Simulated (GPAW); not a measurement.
**InP: plasmons and their dispersion**

Aim: the loss function of InP against energy and momentum transfer, as electron energy-loss or inelastic X-ray scattering sees it. The cell comes from an older database entry, whose edges can differ from later determinations, mostly by under a per cent.

Program: GPAW 26.7.0. Level of theory: DFT, PBE, plane-wave PAW (GPAW data sets), scalar-relativistic, RPA, finite momentum transfer. Results are calculated unless marked as measured.

This is a report of a sequence of runs, with most program output left out.

The database entry behind the starting cell differs from later determinations by our own check (0.1 to 0.3 % short, probably kX units), so it need not match the best structure at ambient conditions.

## (1) Starting point

The structure is cubic, space group F-43m (No. 216). The conventional cell has a = 5.861 Å, b = 5.861 Å, c = 5.861 Å, α = 90.00°, β = 90.00°, γ = 90.00°. Nearest to In lie 4 P at 2.54 Å. Nearest to P lie 4 In at 2.54 Å. Farther neighbours are not listed.

## (2) Ground state

First the ground state: is it a metal or has it a gap?

This step: DFT, PBE, plane-wave PAW (GPAW data sets), scalar-relativistic, ground state (GPAW 26.7.0).

gs.py

```python
from ase import Atoms
from ase.dft.bandgap import bandgap
from gpaw import GPAW, PW, FermiDirac

atoms = Atoms(['In', 'P'],
              cell=[[0.000000000000, 2.930500000000, 2.930500000000],
                    [2.930500000000, 0.000000000000, 2.930500000000],
                    [2.930500000000, 2.930500000000, 0.000000000000]],
              scaled_positions=[[0.000000000000, 0.000000000000, 0.000000000000],
                                [0.750000000000, 0.750000000000, 0.750000000000]],
              pbc=[True, True, True])
atoms.calc = GPAW(mode=PW(500), xc='PBE', kpts={'size': (8, 8, 8), 'gamma': True},
                  occupations=FermiDirac(0.05), maxiter=150, txt='gs.txt')
print('energy (eV)', atoms.get_potential_energy())
print('Fermi level (eV)', atoms.calc.get_fermi_level())
print('valence electrons', atoms.calc.get_number_of_electrons())
print('gap (eV)', bandgap(atoms.calc, output=None)[0])
print('direct gap (eV)', bandgap(atoms.calc, direct=True, output=None)[0])
atoms.calc.write('gs.gpw')
```

Launch:

```
> OMP_NUM_THREADS=1 python gs.py
```

It took 12 s on 1 thread of Arm Neoverse V1, shared host; peak memory 0.15 GiB.

Numbers from this step:

| Property | Result |
| --- | --- |
| energy | -8.596 eV |
| Fermi energy | 5.304 eV |
| gap on the k-mesh | 0.7101 eV |
| direct gap on the mesh | 0.7101 eV |
| electrons | 18 |

There is a gap, 0.71 eV on this mesh (points off the mesh can give less).

## (3) Bands for the response

The response needs many more empty bands than the density does.

This step: DFT, PBE, plane-wave PAW (GPAW data sets), scalar-relativistic, bands at fixed density (GPAW 26.7.0).

nscf.py

```python
from ase.dft.bandgap import bandgap
from gpaw import GPAW, FermiDirac

calc = GPAW('gs.gpw').fixed_density(kpts={'size': (14, 14, 14), 'gamma': True}, nbands=58, convergence={'bands': 52},
                                    occupations=FermiDirac(0.001), txt='nscf.txt')
print('gap (eV)', bandgap(calc, output=None)[0])
print('direct gap (eV)', bandgap(calc, direct=True, output=None)[0])
print('top band over the Fermi level (eV)', min(calc.get_eigenvalues(kpt=k)[51] for k in range(len(calc.get_ibz_k_points()))) - calc.get_fermi_level())
calc.write('full.gpw', mode='all')
```

Launch:

```
> OMP_NUM_THREADS=1 python nscf.py
```

Wall time 3.8 min (1 thread); peak memory 0.3 GiB.

## (4) Loss at finite momentum

The inverse dielectric function at finite momentum is what electrons and inelastic X-rays measure.

This step: DFT, PBE, plane-wave PAW (GPAW data sets), scalar-relativistic, RPA, finite momentum transfer (GPAW 26.7.0).

eels.py

```python
import numpy as np
from gpaw.response.df import DielectricFunction

df = DielectricFunction('full.gpw', frequencies={'type': 'nonlinear', 'domega0': 0.03, 'omega2': 8},
                        ecut=60,
                        eta=0.2,
                        nbands=52,
                        txt='df.txt')
for i, q_c in enumerate([[0.0714285714, 0.0000000000, 0.0000000000], [0.1428571429, 0.0000000000, 0.0000000000], [0.2142857143, 0.0000000000, 0.0000000000], [0.2857142857, 0.0000000000, 0.0000000000], [0.3571428571, 0.0000000000, 0.0000000000]]):
    df.get_eels_spectrum(xc='RPA', q_c=np.array(q_c), filename=f'eels_{i}.csv')
```

Launch:

```
> OMP_NUM_THREADS=1 python eels.py
```

Run time: 5.4 min. Hardware: 1 thread; peak memory 0.31 GiB.

Numbers from this step:

| Quantity | Value |
| --- | --- |
| centre of weight of the strongest loss peak in the window | 14.18 eV |

The momentum lies along (-0.58, 0.58, 0.58); sum at mesh points, not converged in k. Loss function −Im 1/ε(q,E) against energy loss; read off at these points:

| energy loss (eV) | q = 0.13 Å⁻¹ | q = 0.27 Å⁻¹ | q = 0.40 Å⁻¹ | q = 0.53 Å⁻¹ | q = 0.66 Å⁻¹ |
| --- | --- | --- | --- | --- | --- |
| 0.0 | 0 | 0 | 0 | 0 | 0 |
| 1.0 | 0.00506 | 0.00303 | 0.00235 | 0.00198 | 0.00173 |
| 2.0 | 0.0208 | 0.0141 | 0.00714 | 0.00526 | 0.00445 |
| 3.0 | 0.0568 | 0.0376 | 0.0248 | 0.0152 | 0.0122 |
| 4.0 | 0.0597 | 0.0684 | 0.0571 | 0.0453 | 0.0342 |
| 5.0 | 0.100 | 0.0900 | 0.0790 | 0.0757 | 0.0608 |
| 6.0 | 0.122 | 0.122 | 0.119 | 0.106 | 0.0966 |
| 7.0 | 0.165 | 0.163 | 0.154 | 0.145 | 0.140 |
| 8.0 | 0.238 | 0.245 | 0.215 | 0.201 | 0.183 |
| 9.0 | 0.319 | 0.326 | 0.336 | 0.292 | 0.242 |
| 10.0 | 0.455 | 0.439 | 0.408 | 0.393 | 0.346 |
| 11.0 | 0.607 | 0.587 | 0.552 | 0.537 | 0.467 |
| 12.0 | 1.05 | 0.957 | 0.843 | 0.788 | 0.649 |
| 13.0 | 1.68 | 1.51 | 1.24 | 1.02 | 0.874 |
| 14.0 | 2.43 | 2.19 | 1.81 | 1.39 | 1.07 |
| 14.2 | 2.54 | 2.32 | 1.93 | 1.49 | 1.11 |
| 14.4 | 2.48 | 2.41 | 2.04 | 1.57 | 1.15 |
| 14.7 | 2.41 | 2.28 | 2.09 | 1.66 | 1.26 |
| 15.0 | 2.19 | 2.13 | 2.01 | 1.76 | 1.41 |
| 15.2 | 1.94 | 2.02 | 1.96 | 1.81 | 1.45 |
| 16.0 | 1.20 | 1.31 | 1.48 | 1.62 | 1.53 |
| 17.0 | 1.19 | 1.24 | 1.34 | 1.45 | 1.49 |
| 18.0 | 0.988 | 1.02 | 1.09 | 1.21 | 1.32 |
| 19.0 | 0.902 | 0.952 | 1.02 | 1.10 | 1.17 |
| 20.0 | 0.896 | 0.928 | 0.969 | 1.03 | 1.11 |
| 21.0 | 0.682 | 0.705 | 0.716 | 0.763 | 0.840 |
| 22.0 | 0.528 | 0.536 | 0.548 | 0.597 | 0.656 |
| 23.0 | 0.438 | 0.459 | 0.473 | 0.494 | 0.532 |
| 24.0 | 0.370 | 0.376 | 0.385 | 0.400 | 0.421 |
| 25.0 | 0.405 | 0.403 | 0.407 | 0.415 | 0.433 |
| 26.0 | 0.388 | 0.376 | 0.370 | 0.376 | 0.390 |
| 27.0 | 0.361 | 0.348 | 0.344 | 0.349 | 0.363 |
| 28.0 | 0.282 | 0.279 | 0.277 | 0.284 | 0.294 |
| 29.0 | 0.265 | 0.269 | 0.273 | 0.277 | 0.285 |
| 30.0 | 0.255 | 0.257 | 0.262 | 0.269 | 0.272 |
| 31.0 | 0.218 | 0.222 | 0.223 | 0.221 | 0.220 |
| 32.0 | 0.199 | 0.205 | 0.205 | 0.206 | 0.207 |
| 33.0 | 0.177 | 0.181 | 0.188 | 0.190 | 0.191 |
| 34.0 | 0.184 | 0.187 | 0.192 | 0.196 | 0.198 |
| 35.0 | 0.197 | 0.199 | 0.201 | 0.207 | 0.212 |
| 36.0 | 0.159 | 0.162 | 0.166 | 0.170 | 0.174 |

The loss function −Im 1/ε(q,E) (q = 0.13 Å⁻¹) has its highest peak at 14.2 eV.

## (5) Loss with ALDA

ALDA on top of RPA lets exchange and correlation respond too.

This step: DFT, PBE, plane-wave PAW (GPAW data sets), scalar-relativistic, linear-response TDDFT with the ALDA kernel, finite momentum transfer (GPAW 26.7.0).

eels.py, as its differences from that of step 4:

```diff
@@ -9,2 +9,2 @@
 for i, q_c in enumerate([[0.0714285714, 0.0000000000, 0.0000000000], [0.1428571429, 0.0000000000, 0.0000000000], [0.2142857143, 0.0000000000, 0.0000000000], [0.2857142857, 0.0000000000, 0.0000000000], [0.3571428571, 0.0000000000, 0.0000000000]]):
-    df.get_eels_spectrum(xc='RPA', q_c=np.array(q_c), filename=f'eels_{i}.csv')
+    df.get_eels_spectrum(xc='ALDA', q_c=np.array(q_c), filename=f'eels_{i}.csv')
```

Launch:

```
> OMP_NUM_THREADS=1 python eels.py
```

Wall time 5.6 min (1 thread); peak memory 0.67 GiB.

Read-outs, printed or worked out from the files:

* centre of weight of the strongest loss peak in the window: 14.25 eV

The momentum lies along (-0.58, 0.58, 0.58); sum at mesh points, not converged in k. Table of loss function −Im 1/ε(q,E) by energy loss; read off at these points:

| energy loss (eV) | q = 0.13 Å⁻¹ | q = 0.27 Å⁻¹ | q = 0.40 Å⁻¹ | q = 0.53 Å⁻¹ | q = 0.66 Å⁻¹ |
| --- | --- | --- | --- | --- | --- |
| 0.0 | 0 | 0 | 0 | 0 | 0 |
| 1.0 | 0.00490 | 0.00300 | 0.00239 | 0.00207 | 0.00185 |
| 2.0 | 0.0200 | 0.0137 | 0.00718 | 0.00545 | 0.00474 |
| 3.0 | 0.0549 | 0.0369 | 0.0249 | 0.0158 | 0.0130 |
| 4.0 | 0.0578 | 0.0671 | 0.0579 | 0.0475 | 0.0375 |
| 5.0 | 0.0982 | 0.0900 | 0.0812 | 0.0806 | 0.0676 |
| 6.0 | 0.118 | 0.120 | 0.122 | 0.114 | 0.108 |
| 7.0 | 0.161 | 0.162 | 0.159 | 0.155 | 0.157 |
| 8.0 | 0.235 | 0.245 | 0.221 | 0.215 | 0.203 |
| 9.0 | 0.314 | 0.326 | 0.345 | 0.310 | 0.268 |
| 10.0 | 0.435 | 0.425 | 0.403 | 0.400 | 0.370 |
| 11.0 | 0.582 | 0.571 | 0.555 | 0.557 | 0.497 |
| 12.0 | 1.02 | 0.943 | 0.843 | 0.817 | 0.684 |
| 13.0 | 1.66 | 1.50 | 1.25 | 1.07 | 0.938 |
| 14.0 | 2.56 | 2.30 | 1.90 | 1.47 | 1.16 |
| 14.2 | 2.67 | 2.45 | 2.03 | 1.58 | 1.21 |
| 14.4 | 2.62 | 2.54 | 2.15 | 1.67 | 1.26 |
| 14.7 | 2.55 | 2.41 | 2.21 | 1.79 | 1.39 |
| 15.0 | 2.31 | 2.27 | 2.15 | 1.90 | 1.57 |
| 15.1 | 2.18 | 2.21 | 2.13 | 1.94 | 1.60 |
| 16.0 | 1.24 | 1.36 | 1.54 | 1.67 | 1.61 |
| 17.0 | 1.24 | 1.30 | 1.39 | 1.48 | 1.54 |
| 18.0 | 0.965 | 1.00 | 1.08 | 1.19 | 1.30 |
| 19.0 | 0.921 | 0.965 | 1.03 | 1.10 | 1.17 |
| 20.0 | 0.942 | 0.965 | 1.00 | 1.06 | 1.13 |
| 21.0 | 0.697 | 0.708 | 0.715 | 0.755 | 0.824 |
| 22.0 | 0.519 | 0.529 | 0.539 | 0.581 | 0.627 |
| 23.0 | 0.437 | 0.452 | 0.461 | 0.480 | 0.513 |
| 24.0 | 0.357 | 0.358 | 0.368 | 0.385 | 0.404 |
| 25.0 | 0.397 | 0.392 | 0.393 | 0.401 | 0.415 |
| 26.0 | 0.379 | 0.369 | 0.364 | 0.369 | 0.379 |
| 27.0 | 0.352 | 0.343 | 0.339 | 0.343 | 0.352 |
| 28.0 | 0.279 | 0.276 | 0.275 | 0.281 | 0.288 |
| 29.0 | 0.266 | 0.270 | 0.272 | 0.276 | 0.281 |
| 30.0 | 0.255 | 0.257 | 0.261 | 0.267 | 0.269 |
| 31.0 | 0.213 | 0.215 | 0.216 | 0.215 | 0.213 |
| 32.0 | 0.196 | 0.201 | 0.202 | 0.203 | 0.205 |
| 33.0 | 0.179 | 0.181 | 0.186 | 0.189 | 0.190 |
| 34.0 | 0.186 | 0.189 | 0.192 | 0.196 | 0.198 |
| 35.0 | 0.202 | 0.204 | 0.204 | 0.209 | 0.213 |
| 36.0 | 0.163 | 0.165 | 0.167 | 0.170 | 0.172 |

The centre of weight of the strongest loss peak stays at 14.2 eV, at about the same cost with the bands' step included (this step alone took 5.6 min, against 5.4 min).

## (6) Results

```yaml
centre_of_weight_of_the_strongest_loss_peak_in_the_window: 14.2 eV
centre_of_weight_of_the_strongest_loss_peak_in_the_window: 14.2 eV
```

In words: The centre of weight of the loss peak changes by under 1 % in “loss with ALDA”. At q = 0.13 Å⁻¹ the loss function has distinct maxima near 14.2 eV. Loss at finite momentum: the centre of weight of the main loss peak, taken over the points above half height, moves from 14.2 eV at q = 0.13 Å⁻¹ to 16.0 eV at 0.53 Å⁻¹. Loss with ALDA: the centre of weight of the main loss peak, taken over the points above half height, moves from 14.2 eV at q = 0.13 Å⁻¹ to 16.6 eV at 0.66 Å⁻¹. Heights and fine structure depend on the k-mesh and the broadening typed. The window ends at 36 eV, and stronger loss can lie above it. Excitons are missing, and the PBE gap sets the onset of loss too low as a rule.

[Machine, clock and banner lines and Python warnings are left out of the logs.]

[Logs are printed without paths, hosts, clocks, repeated set-up lines and the standing remarks that a program may print on its own settings, such as how far it seeks lower states.]

[Hosts, paths, dates, database ids (printed as entryN), source tags and the programs' standing remarks are cut or masked in the printed files.]
